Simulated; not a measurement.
# V_B in BP (F-43m), charge −3

One charge state (−3) of a vacancy in BP (F-43m), run in a cell of 54 host atoms with 1 B taken out.

Method: plane-wave PAW DFT, r2SCAN; relaxation and single points of a defect supercell at fixed charge in a uniform background.

## 1. Starting point

The cell holds 53 atoms: 26 B and 27 P. Its edges and angles: a = 9.623 Å, b = 9.623 Å, c = 9.623 Å, α = 60.0°, β = 60.0°, γ = 60.0°. It derives from BP (space group F-43m). Nearest the centre at fractional (0.667, 0.333, 0.667): P40 at 1.96 Å, P22 at 1.96 Å, P24 at 1.96 Å, P28 at 1.96 Å, B43 at 3.21 Å, B35 at 3.21 Å, B25 at 3.21 Å, B11 at 3.21 Å. The cell carries charge −3.

Known beforehand: the electronic dielectric constant, 9.31, and the static one, 9.42, computed on the host (DFPT, PBEsol, on the r2SCAN cell), and a cell off the functional's own equilibrium shifts the ionic part.

The cell's shortest repeat is 9.6 Å.

Spin is on, and the cell's moment is fixed at 2 μB.

## 2. Relaxing the atoms, r2SCAN

Random displacements of about 0.05 Å break the site symmetry at the start, so that the relaxation can reach a distorted minimum if there is one. Forces are taken on a 2×2×2 shifted mesh. The cell holds 3 electrons more than the neutral one, with a uniform background that keeps it neutral on the whole. The moment is locked at 2 μB to get this spin state; other moments, where tried, are runs of their own.

Input file qm3_M2.relax/input.yaml:

```yaml
crystal:
  lattice:
    - [0.0, 6.8048027, 6.8048027]
    - [6.8048027, 0.0, 6.8048027]
    - [6.8048027, 6.8048027, 0.0]
  atoms:
    - { symbol: B, position: [0.0, 0.0, 0.0] }
    - { symbol: P, position: [0.25, 0.25, 0.25] }
    - { symbol: B, position: [0.0, 0.0, 0.33333333] }
    - { symbol: P, position: [0.25, 0.25, 0.58333333] }
    - { symbol: B, position: [0.0, 0.0, 0.66666667] }
    - { symbol: P, position: [0.25, 0.25, 0.91666667] }
    - { symbol: B, position: [0.0, 0.33333333, 0.0] }
    - { symbol: P, position: [0.25, 0.58333333, 0.25] }
    - { symbol: B, position: [0.0, 0.33333333, 0.33333333] }
    - { symbol: P, position: [0.25, 0.58333333, 0.58333333] }
    - { symbol: B, position: [0.0, 0.33333333, 0.66666667] }
    - { symbol: P, position: [0.25, 0.58333333, 0.91666667] }
    - { symbol: B, position: [0.0, 0.66666667, 0.0] }
    - { symbol: P, position: [0.25, 0.91666667, 0.25] }
    - { symbol: B, position: [0.0, 0.66666667, 0.33333333] }
    - { symbol: P, position: [0.25, 0.91666667, 0.58333333] }
    - { symbol: B, position: [0.0, 0.66666667, 0.66666667] }
    - { symbol: P, position: [0.25, 0.91666667, 0.91666667] }
    - { symbol: B, position: [0.33333333, 0.0, 0.0] }
    - { symbol: P, position: [0.58333333, 0.25, 0.25] }
    - { symbol: B, position: [0.33333333, 0.0, 0.33333333] }
    - { symbol: P, position: [0.58333333, 0.25, 0.58333333] }
    - { symbol: B, position: [0.33333333, 0.0, 0.66666667] }
    - { symbol: P, position: [0.58333333, 0.25, 0.91666667] }
    - { symbol: B, position: [0.33333333, 0.33333333, 0.0] }
    - { symbol: P, position: [0.58333333, 0.58333333, 0.25] }
    - { symbol: B, position: [0.33333333, 0.33333333, 0.33333333] }
    - { symbol: P, position: [0.58333333, 0.58333333, 0.58333333] }
    - { symbol: B, position: [0.33333333, 0.33333333, 0.66666667] }
    - { symbol: P, position: [0.58333333, 0.58333333, 0.91666667] }
    - { symbol: B, position: [0.33333333, 0.66666667, 0.0] }
    - { symbol: P, position: [0.58333333, 0.91666667, 0.25] }
    - { symbol: B, position: [0.33333333, 0.66666667, 0.33333333] }
    - { symbol: P, position: [0.58333333, 0.91666667, 0.58333333] }
    - { symbol: B, position: [0.33333333, 0.66666667, 0.66666667] }
    - { symbol: P, position: [0.58333333, 0.91666667, 0.91666667] }
    - { symbol: B, position: [0.66666667, 0.0, 0.0] }
    - { symbol: P, position: [0.91666667, 0.25, 0.25] }
    - { symbol: B, position: [0.66666667, 0.0, 0.33333333] }
    - { symbol: P, position: [0.91666667, 0.25, 0.58333333] }
    - { symbol: B, position: [0.66666667, 0.0, 0.66666667] }
    - { symbol: P, position: [0.91666667, 0.25, 0.91666667] }
    - { symbol: B, position: [0.66666667, 0.33333333, 0.0] }
    - { symbol: P, position: [0.91666667, 0.58333333, 0.25] }
    - { symbol: B, position: [0.66666667, 0.33333333, 0.33333333] }
    - { symbol: P, position: [0.91666667, 0.58333333, 0.58333333] }
    - { symbol: P, position: [0.91666667, 0.58333333, 0.91666667] }
    - { symbol: B, position: [0.66666667, 0.66666667, 0.0] }
    - { symbol: P, position: [0.91666667, 0.91666667, 0.25] }
    - { symbol: B, position: [0.66666667, 0.66666667, 0.33333333] }
    - { symbol: P, position: [0.91666667, 0.91666667, 0.58333333] }
    - { symbol: B, position: [0.66666667, 0.66666667, 0.66666667] }
    - { symbol: P, position: [0.91666667, 0.91666667, 0.91666667] }
  host:
    repeats: [3, 3, 3]
    atoms:
      - { symbol: B, position: [0.0, 0.0, 0.0] }
      - { symbol: P, position: [0.75, 0.75, 0.75] }
total_charge: -3
basis:
  ecutwfc: 500
  xc_grid: 2
hamiltonian:
  xc: r2scan
kpoints:
  mp_grid: { grid: [2, 2, 2], shift: [0.5, 0.5, 0.5] }
magnetization:
  spin_polarized: true
  initial_magnetization: 2
  spin_locking: { lock_magnetization: hard }
scf:
  occupations: { method: fixed }
  max_iter: 80
output:
  forces: true
  charged_corrections:
    epsilon: 9.31
    static_epsilon: 9.42
    defect_position: [0.666667, 0.333333, 0.666667]
relax:
  f_tol: 0.02
  max_steps: 80
  random_displacement: { amplitude: 0.05, seed: 2562 }
checkpoint:
  write: "../qm3_M2.relax.run"
  compress: false
  write_wavefunctions: true
  write_every: 100000
```

The run is started by

```console
> dft run input.yaml --threads 4 --pin off --max-ram 7536MiB --backend cpu --events-out ev --progress --plain --runs-dir out
```

Numbers of over 12 decimals in the logs are rounded to 6 here.

Output:

```text
[... repeated set-up lines and file paths are left out, and long positions are rounded to six places ...]
Warning: This run holds its total moment fixed (magnetization.spin_locking.lock_magnetization: hard) and mixes its density by anderson or broyden (scf.mixing.algorithm, typed or taken by auto). [...]
Engine: dft, aarch64-unknown-linux-gnu
Pseudopotentials: kind: paw
Pseudopotential: B, paw, valence charge 3, recommended cutoff 500 eV (meta_gga), B.paw
Pseudopotential: P, paw, valence charge 5, recommended cutoff 500 eV (meta_gga), P.paw
Functional definition: r2SCAN
  parameter k0 = 0.174
  parameter k1 = 0.065
  parameter a1 = 4.9479
  exchange = r2scan_x(k0 = k0, k1 = k1, a1 = a1)
  correlation = r2scan_c
Crystal: 53 atoms, lattice volume = 630.197 Å³
Basis set: ecut = 500 eV, 16049 PW (Γ), exchange–correlation on 144×144×144 points (8 copies of the dense FFT grid, shifted against one another)
Bands: 162, of which v1, the nominal top of the filled ones, is band 108 counted from 1 (107 counted from 0)
Symmetry: 1 space group operations
k-points: 4 of 8 (time reversal used)
Non-local potential: B, projectors of the file, l = 0: 2, l = 1: 2, l = 2: 1
Non-local potential: P, projectors of the file, l = 0: 2, l = 1: 2, l = 2: 2
PAW form: soft (Blöchl's): semilocal exchange-correlation on the pseudo side does not see the compensation charge
PAW frozen core: B, regenerated for the run's functional (the file was generated under x = pbe(κ = 0.804, μ = 0.219515), c = pbe(β = 0.066725))
PAW frozen core: P, regenerated for the run's functional (the file was generated under x = pbe(κ = 0.804, μ = 0.219515), c = pbe(β = 0.066725))
PAW one-centre angular grid: B, 302 points (default); XC on 160 Gauss nodes
PAW one-centre angular grid: P, 302 points (default); XC on 160 Gauss nodes
Initial density: superposition of atomic densities (chi_scale 0.1, normalization cell)
Starting moments: Σ|m| = 2 μB on 53 of 53 sites
Initial wavefunctions: pseudopotential atomic-orbital guess
Functional: x = r2scan, c = r2scan; τ floored in thin density (d = 2e-4 eV/Å³)
SCF iter   1: F=—  HF=-24567.293723 eV  |F-HF|=—  |Δ(HF+E_count)|=         —  Δρ=4.15e-2 (↑4.10e-2 ↓4.15e-2)  dr2=4.54e1  dr2_τ=1.37e0  dr2_m=3.79e-2  M=2.000 μB ∫|m|=2.000 μB  β_m=1.20  ethr=3.10e-3  ⟨swp⟩=6.0  Hψ=4612  notcnv=0  defer=388
preconditioner: auto → Resta (q_TF=auto, 2.282 Å⁻¹)  ε∞=4.5  [insulator: Δε(μ)=0.019 eV  Ē_g=11.586 eV  n_scr=136 (ndim 8)  ℏωp=21.7 eV  f_vac=0.000  ε∞_Penn≈4.5]
spin=Collinear: Resta preconditioning applied to the charge; magnetization (m = ρ↑ − ρ↓) channel mixes plain (no charge-response kernel on spin).
SCF iter   2: F=—  HF=-24561.335894 eV  |F-HF|=—  |Δ(HF+E_count)|=    5.96e0  Δρ=2.85e-2 (↑2.84e-2 ↓2.85e-2)  dr2=2.04e1  dr2_τ=3.54e-2  dr2_m=1.20e-3  M=2.000 μB ∫|m|=2.010 μB  β_m=1.20  ethr=3.10e-3  ⟨swp⟩=2.5  Hψ=2042  notcnv=0  defer=398  κ⁻¹=1.0e0(r=1)
SCF iter   3: F=—  HF=-24558.055992 eV  |F-HF|=—  |Δ(HF+E_count)|=    3.28e0  Δρ=9.86e-3 (↑9.77e-3 ↓9.86e-3)  dr2=2.13e0  dr2_τ=8.90e-3  dr2_m=1.35e-3  M=2.000 μB ∫|m|=2.055 μB  β_m=1.20  ethr=3.10e-3  ⟨swp⟩=2.4  Hψ=1841  notcnv=0  defer=406  κ⁻¹=5.7e-2(r=2)
SCF iter   4: F=—  HF=-24558.022418 eV  |F-HF|=—  |Δ(HF+E_count)|=   3.36e-2  Δρ=5.07e-3 (↑5.07e-3 ↓5.04e-3)  dr2=6.33e-1  dr2_τ=1.82e-3  dr2_m=3.57e-4  M=2.000 μB ∫|m|=2.041 μB  β_m=1.20  ethr=9.84e-4  ⟨swp⟩=2.5  Hψ=1463  notcnv=0  defer=412  κ⁻¹=6.8e-3(r=3)
SCF iter   5: F=—  HF=-24557.995800 eV  |F-HF|=—  |Δ(HF+E_count)|=   2.66e-2  Δρ=1.03e-3 (↑1.03e-3 ↓9.31e-4)  dr2=1.82e-2  dr2_τ=4.46e-4  dr2_m=3.71e-4  M=2.000 μB ∫|m|=2.025 μB  β_m=1.20  ethr=2.93e-4  ⟨swp⟩=2.5  Hψ=1775  notcnv=0  defer=411  κ⁻¹=1.9e-4(r=4)
SCF iter   6: F=—  HF=-24558.000175 eV  |F-HF|=—  |Δ(HF+E_count)|=   4.38e-3  Δρ=7.11e-4 (↑5.94e-4 ↓7.11e-4)  dr2=7.17e-3  dr2_τ=1.54e-4  dr2_m=3.33e-4  M=2.000 μB ∫|m|=2.033 μB  β_m=1.20  ethr=8.45e-6  ⟨swp⟩=3.5  Hψ=1823  notcnv=0  defer=416  κ⁻¹=8.7e-5(r=5)
SCF iter   7: F=—  HF=-24558.001786 eV  |F-HF|=—  |Δ(HF+E_count)|=   1.61e-3  Δρ=6.02e-4 (↑4.86e-4 ↓6.02e-4)  dr2=6.19e-3  dr2_τ=1.04e-4  dr2_m=1.50e-4  M=2.000 μB ∫|m|=2.032 μB  β_m=1.20  ethr=3.32e-6  ⟨swp⟩=2.0  Hψ=1486  notcnv=0  defer=416  κ⁻¹=1.2e-5(r=6)
SCF iter   8: F=—  HF=-24558.002291 eV  |F-HF|=—  |Δ(HF+E_count)|=   5.05e-4  Δρ=3.10e-4 (↑3.10e-4 ↓2.94e-4)  dr2=1.21e-3  dr2_τ=3.42e-5  dr2_m=7.50e-5  M=2.000 μB ∫|m|=2.031 μB  β_m=1.20  ethr=2.87e-6  ⟨swp⟩=2.9  Hψ=1760  notcnv=0  defer=416  κ⁻¹=7.0e-6(r=7)
SCF iter   9: F=—  HF=-24558.003022 eV  |F-HF|=—  |Δ(HF+E_count)|=   7.31e-4  Δρ=2.64e-4 (↑1.07e-4 ↓2.64e-4)  dr2=1.14e-3  dr2_τ=9.43e-6  dr2_m=1.23e-4  M=2.000 μB ∫|m|=2.033 μB  β_m=1.20  ethr=5.59e-7  ⟨swp⟩=3.0  Hψ=1709  notcnv=0  defer=416  κ⁻¹=3.9e-6(r=8)
SCF iter  10: F=—  HF=-24558.003193 eV  |F-HF|=—  |Δ(HF+E_count)|=   1.72e-4  Δρ=1.86e-4 (↑8.93e-5 ↓1.86e-4)  dr2=6.11e-4  dr2_τ=4.29e-6  dr2_m=4.88e-5  M=2.000 μB ∫|m|=2.032 μB  β_m=1.20  ethr=5.26e-7  ⟨swp⟩=2.5  Hψ=1625  notcnv=0  defer=416  κ⁻¹=1.2e-6(r=8)
SCF iter  11: F=—  HF=-24558.003263 eV  |F-HF|=—  |Δ(HF+E_count)|=   6.93e-5  Δρ=7.75e-5 (↑5.57e-5 ↓7.75e-5)  dr2=1.02e-4  dr2_τ=1.01e-6  dr2_m=7.75e-6  M=2.000 μB ∫|m|=2.032 μB  β_m=1.20  ethr=2.83e-7  ⟨swp⟩=2.6  Hψ=1675  notcnv=0  defer=416  κ⁻¹=9.0e-6(r=8)
SCF iter  12: F=—  HF=-24558.003299 eV  |F-HF|=—  |Δ(HF+E_count)|=   3.65e-5  Δρ=2.59e-5 (↑1.48e-5 ↓2.59e-5)  dr2=9.89e-6  dr2_τ=1.49e-7  dr2_m=1.39e-6  M=2.000 μB ∫|m|=2.032 μB  β_m=1.20  ethr=4.63e-9  ⟨swp⟩=3.4  Hψ=4568  notcnv=0  κ⁻¹=6.6e-6(r=8)
SCF iter  13: F=—  HF=-24558.003302 eV  |F-HF|=—  |Δ(HF+E_count)|=   2.97e-6  Δρ=1.49e-5 (↑9.02e-6 ↓1.49e-5)  dr2=3.95e-6  dr2_τ=6.88e-8  dr2_m=3.25e-7  M=2.000 μB ∫|m|=2.032 μB  β_m=1.20  ethr=4.58e-9  ⟨swp⟩=4.9  Hψ=3202  notcnv=0  κ⁻¹=4.0e-5(r=8)
SCF iter  14: F=-24558.003301 eV  HF=-24558.003302 eV  |F-HF|=7.25e-7  |Δ(HF+E_count)|=   3.66e-7  Δρ=5.01e-6 (↑4.46e-6 ↓5.01e-6)  dr2=4.39e-7  dr2_τ=2.09e-8  dr2_m=1.17e-8  M=2.000 μB ∫|m|=2.032 μB  ethr=1.83e-9  ⟨swp⟩=4.6  Hψ=3155  notcnv=0
SCF 1 converged in 14 iterations: F = -24558.003301 eV  dr2 = 4.39e-7
  greatest PAW one-centre occupation: 0.794 electrons in one spin orbital (limit 2), on the P atom at site 27 (counted from 0), in its partial waves of l = 0
relax step   1: F+E_penalty+E_count = -24558.00330110 eV  Δ(F+E_penalty+E_count) = +0.000e0 eV  max|allowed force component| = 2.088e0 eV/Å  Δτ_max = 0.0000 Å  (14 SCF iters, dr2 threshold 1.00e-5 eV, accepted)
[... the SCF cycles and remarks between the steps are left out from here to the last step ...]
[...]
SCF iter   6: F=—  HF=-24559.609515 eV  |F-HF|=—  |Δ(HF+E_count)|=   3.28e-7  Δρ=6.31e-6 (↑5.69e-6 ↓6.31e-6)  dr2=5.27e-7  dr2_τ=6.93e-9  dr2_m=9.18e-8  M=2.000 μB ∫|m|=2.024 μB  β_m=1.20  ethr=2.47e-9  ⟨swp⟩=2.8  Hψ=1705  notcnv=0  defer=414  κ⁻¹=1.1e-3(r=5)
SCF iter   7: F=—  HF=-24559.609516 eV  |F-HF|=—  |Δ(HF+E_count)|=   4.70e-7  Δρ=5.94e-6 (↑2.94e-6 ↓5.94e-6)  dr2=5.84e-7  dr2_τ=4.86e-9  dr2_m=6.93e-8  M=2.000 μB ∫|m|=2.024 μB  β_m=1.20  ethr=2.44e-10  ⟨swp⟩=2.6  Hψ=1797  notcnv=0  defer=414  κ⁻¹=8.4e-4(r=6)
SCF iter   8: F=—  HF=-24559.609516 eV  |F-HF|=—  |Δ(HF+E_count)|=   9.50e-8  Δρ=3.74e-6 (↑2.14e-6 ↓3.74e-6)  dr2=2.53e-7  dr2_τ=1.48e-9  dr2_m=2.09e-8  M=2.000 μB ∫|m|=2.024 μB  β_m=1.20  ethr=2.44e-10  ⟨swp⟩=2.6  Hψ=1672  notcnv=0  defer=414  κ⁻¹=1.4e-4(r=7)
SCF iter   9: F=—  HF=-24559.609516 eV  |F-HF|=—  |Δ(HF+E_count)|=   6.66e-8  Δρ=1.19e-6 (↑1.19e-6 ↓1.03e-6)  dr2=2.17e-8  dr2_τ=1.27e-10  dr2_m=1.70e-9  M=2.000 μB ∫|m|=2.024 μB  β_m=1.20  ethr=4.63e-11  ⟨swp⟩=3.0  Hψ=4157  notcnv=0  κ⁻¹=5.0e-5(r=8)
SCF iter  10: F=—  HF=-24559.609516 eV  |F-HF|=—  |Δ(HF+E_count)|=   1.47e-8  Δρ=6.65e-7 (↑5.27e-7 ↓6.65e-7)  dr2=8.48e-9  dr2_τ=4.73e-11  dr2_m=4.81e-10  M=2.000 μB ∫|m|=2.024 μB  β_m=1.20  ethr=1.01e-11  ⟨swp⟩=4.0  Hψ=3069  notcnv=0  κ⁻¹=2.9e-5(r=8)
SCF iter  11: F=-24559.609516 eV  HF=-24559.609516 eV  |F-HF|=2.55e-10  |Δ(HF+E_count)|=   3.04e-9  Δρ=3.25e-7 (↑2.94e-7 ↓3.25e-7)  dr2=1.90e-9  dr2_τ=1.22e-11  dr2_m=1.32e-10  M=2.000 μB ∫|m|=2.024 μB  ethr=3.93e-12  ⟨swp⟩=3.5  Hψ=2695  notcnv=0
SCF 14 converged in 11 iterations: F = -24559.609516 eV  dr2 = 1.90e-9
relax step  14: F+E_penalty+E_count = -24559.60951591 eV  Δ(F+E_penalty+E_count) = +1.471e-5 eV  max|allowed force component| = 1.960e-2 eV/Å  Δτ_max = 0.0030 Å  (11 SCF iters, accepted)
NSCF: frozen V_eff on 4 k-points
the band table was solved once a step of the walk had ended and its energy, with any forces and stress, was formed, with the checks that follow a solve (7534 applications of the Hamiltonian). They found nothing against the state; [...]
iter 1 solved again at ethr=1.00e-12 eV; its pass at ethr=3.10e-3 eV (dr2=1.88e-9 eV) is discarded
SCF iter   1: F=—  HF=-24559.609516 eV  |F-HF|=—  |Δ(HF+E_count)|=         —  Δρ=3.25e-7 (↑2.93e-7 ↓3.25e-7)  dr2=1.89e-9  dr2_τ=1.21e-11  dr2_m=1.32e-10  M=2.000 μB ∫|m|=2.024 μB  β_m=1.20  ethr=1.00e-12  ⟨swp⟩=2.0  Hψ=4454  notcnv=0
SCF iter   2: F=-24559.609516 eV  HF=-24559.609516 eV  |F-HF|=1.78e-10  |Δ(HF+E_count)|=  2.62e-10  Δρ=2.53e-7 (↑2.08e-7 ↓2.53e-7)  dr2=1.47e-9  dr2_τ=5.37e-12  dr2_m=3.27e-11  M=2.000 μB ∫|m|=2.024 μB  ethr=1.00e-12  ⟨swp⟩=2.6  Hψ=2199  notcnv=0
SCF 15 converged in 2 iterations: F = -24559.609516 eV  dr2 = 1.47e-9
NSCF: frozen V_eff on 4 k-points
the band table was solved once a step of the walk had ended and its energy, with any forces and stress, was formed, with the checks that follow a solve (4734 applications of the Hamiltonian). They found nothing against the state; [...]
SCF converged after 2 iterations
Stability not checked: this state was not tested for a lower state beside it, because the mixer in use, unlike msr1, does not test its closes by its own steps (another_mixer; see scf.mixing.algorithm and scf.lower_state_search)
Magnetization: 2.0000 μB (109.0000 up, 107.0000 down)
Absolute magnetization: 2.0251 μB (∫|ρ↑−ρ↓|, with the PAW one-centre terms)
Spin contamination: 0.0050 ħ² per cell (⟨S²⟩ above its minimum at these occupations)
Per-site moments (μB) at R_I (Å): [(0.00619742, 0.809769), (0.018886, 0.807826), (0.00818584, 0.811036), [... 50 left out ...]
Free energy (F): -24559.609516 eV
Harris-Foulkes:  -24559.609516 eV  (|F-HF|=1.78e-10)
Internal energy: -24559.609516 eV  (E = F + TS)
E sigma→0 (E₀):  -24559.609516 eV
Fermi energy:    10.477859 (↑ 10.823693, ↓ 10.132026) eV
--- Per-component energies (eV) ---
  E_band       = 505.737142
  E_kinetic    = 3273.885904
  E_local      = -1831.485275  (includes V_loc(G=0)·N_el)
  E_nonlocal   = 1192.324173
  E_hartree    = 470.431768
  E_xc         = -2455.647625
  E_vxc        = -2918.163489  (∫ρ·V_xc dr)
  E_paw        = -17629.345669  (= ΣΔE_a)
  E_vpaw       = -285.494449  (= ΣTr[D̂ρ^β])
  E_aug_tail   = -0.000025  (compensation charges beyond the density's cutoff)
  E_vtau       = 133.806777  (kinetic-family band-sum trace: ∫τ·v_τ [+ j·A + Jᵃ·Aᵃ] dr)
  E_ewald      = -7576.840536
  E_core_change = -2.932232  (= ΣΔE_core)
  E_smearing   = -0.000000  (= −TS)
  E_closure    = 0.000000  (closes the sum)
  E_deformation_potential = -48.127045  (in the stress; not in F)
  Σ components = -24559.609516   (vs F -24559.609516, Δ=0.00e0)
--- Forces (eV/Å), atoms counted from 1 ---
  atom   1  B      0.00429991     0.00331869    -0.00739003
  atom   2  P      0.00189569    -0.00806899     0.00718331
  [... 8 atoms left out ...]
  atom  11  B     -0.01051757     0.00247273     0.00196391
  [... 10 atoms left out ...]
  atom  22  P      0.01199914    -0.00189188    -0.00115266
  [... 1 atom left out ...]
  atom  24  P     -0.01124498     0.00775531    -0.00233925
  atom  25  B      0.00139014    -0.00024607    -0.00163785
  [... 2 atoms left out ...]
  atom  28  P     -0.01024350    -0.00527131     0.00975555
  [... 6 atoms left out ...]
  atom  35  B     -0.00080494     0.00169926    -0.00259912
  [... 1 atom left out ...]
  atom  37  B      0.00931539    -0.00314210    -0.00274841
  [... 2 atoms left out ...]
  atom  40  P      0.01013375    -0.00166181     0.00519990
  [... 2 atoms left out ...]
  atom  43  B     -0.00342996     0.00385329     0.00059272
  [... 8 atoms left out ...]
  atom  52  B     -0.00112990     0.00400195     0.00047237
  [... 1 atom left out ...]
  max |Σ_I F_I| component: 2.29e-3 eV/Å
--- Charged-cell corrections in eV (Makov–Payne, q = -3.000 e, ε = 9.420) ---
  F (periodic)     = -24559.609516  (uncorrected; the corrections below are reported, never added to it)
  E_corr1          = +2.317363  (monopole, q²α_M/2εL)
  F Makov-Payne    = -24557.292152  (F + E_corr1; no measured alignment; for a localised charge, not one spread in a band: unchecked)
  no potential alignment in this run, which stands beside a crystal: run the host's input off dft write-host-input, and read the two finished runs by dft place-levels (neither reads a slab, a wire or a sheet, whose cell leaves a vacuum)
--- Band table (eV; the first three rows and the last of 8) ---
  k-point 0 ↑: bands = ["-7.1255", "-6.0990", "-5.4741", "-5.4700", [... 154 left out ...] "15.3365", "15.5489", "15.5593", "15.6153"]
  k-point 1 ↑: bands = ["-6.7983", "-6.4219", "-6.1052", "-5.7777", [... 154 left out ...] "15.4036", "15.5448", "15.6140", "15.6673"]
  [... further k-points left out ...]
--- Relaxed structure (14 steps of the walk, 10 accepted, 0 SCFs on fresh bases) ---
  F+E_penalty+E_count = -24559.60951591 eV   max|allowed force component| = 1.960e-2 eV/Å
  atoms:
    - { symbol: B, position: [-0.000578, 0.001605, -0.000587] }
    - { symbol: P, position: [0.249060, 0.250979, 0.249384] }
    [... 8 atoms left out ...]
    - { symbol: B, position: [0.000500, 0.332142, 0.664770] }
    [... 10 atoms left out ...]
    - { symbol: P, position: [0.586759, 0.252649, 0.585120] }
    [... 1 atom left out ...]
    - { symbol: P, position: [0.584370, 0.256907, 0.909609] }
    - { symbol: B, position: [0.335439, 0.333657, -0.000592] }
    [... 2 atoms left out ...]
    - { symbol: P, position: [0.584313, 0.577037, 0.589436] }
    [... 6 atoms left out ...]
    - { symbol: B, position: [0.335412, 0.666923, 0.666161] }
    [... 1 atom left out ...]
    - { symbol: B, position: [0.665367, 0.005331, -0.002407] }
    [... 2 atoms left out ...]
    - { symbol: P, position: [0.910388, 0.252536, 0.585342] }
    [... 2 atoms left out ...]
    - { symbol: B, position: [0.664567, 0.333350, 0.000965] }
    [... 8 atoms left out ...]
    - { symbol: B, position: [0.664552, 0.668437, 0.665818] }
    [... 1 atom left out ...]
```

Elapsed: 15 min, on 4 threads of Arm Neoverse V2, shared host; peak memory 3.3 GiB.

Relaxation path:

```tsv
step	energy less that of the first step (eV)	largest force component (eV/Å)
1	0.0000	2.0876
2	-1.2404	0.8318
3	-1.6001	0.1476
4	-1.5965	0.1767
5	-1.6056	0.0167
6	-1.6057	0.0097
7	-1.6058	0.0143
8	-1.6046	0.0563
9	-1.6060	0.0141
10	-1.5657	0.3647
11	-1.6061	0.0099
12	-1.6057	0.0433
13	-1.6062	0.0085
14	-1.6062	0.0196
```

Relaxation steps 4, 8, 10, 12 were tried and not accepted.

The atoms that moved most (Å, from the sites as typed, ahead of the random displacement, the mean shift of all atoms taken out):

```tsv
atom	dx	dy	dz	length
P24	-0.006	-0.038	0.051	0.064
P28	-0.006	0.051	-0.039	0.064
P22	0.025	0.038	0.039	0.060
P40	0.026	-0.026	-0.028	0.046
B37	0.015	-0.022	0.025	0.037
B29	-0.034	0.008	0.009	0.036
B50	0.015	0.024	-0.022	0.036
B41	0.001	-0.033	0.008	0.034
```

The largest force component ends at 0.0196 eV/Å, within the tolerance of 0.02 eV/Å. The energy fell by 1.61 eV, counted from the randomly displaced start.

The atoms nearest to the centre after the run:

```tsv
atom	distance (Å)
P22	1.903
P24	1.909
P40	1.915
P28	1.915
B37	3.171
B50	3.179
B5	3.192
B9	3.195
B25	3.195
B41	3.196
B29	3.196
B11	3.198
B35	3.199
B45	3.200
B43	3.207
B52	3.211
```

(Part 1 of 2 ends here.)

[Logs are printed without paths, hosts, clocks, repeated set-up lines and the standing remarks that a program may print on its own settings, such as how far it seeks lower states.]

[Hosts, paths, dates, database ids (printed as entryN), source tags and the programs' standing remarks are cut or masked in the printed files.]

[A defect's name tells the site on which it was built; relaxed atoms can leave that site.]

[For some hosts the program warned that the k-mesh of the response run may be too coarse for force constants and the static dielectric constant; such warnings are not shown here.]
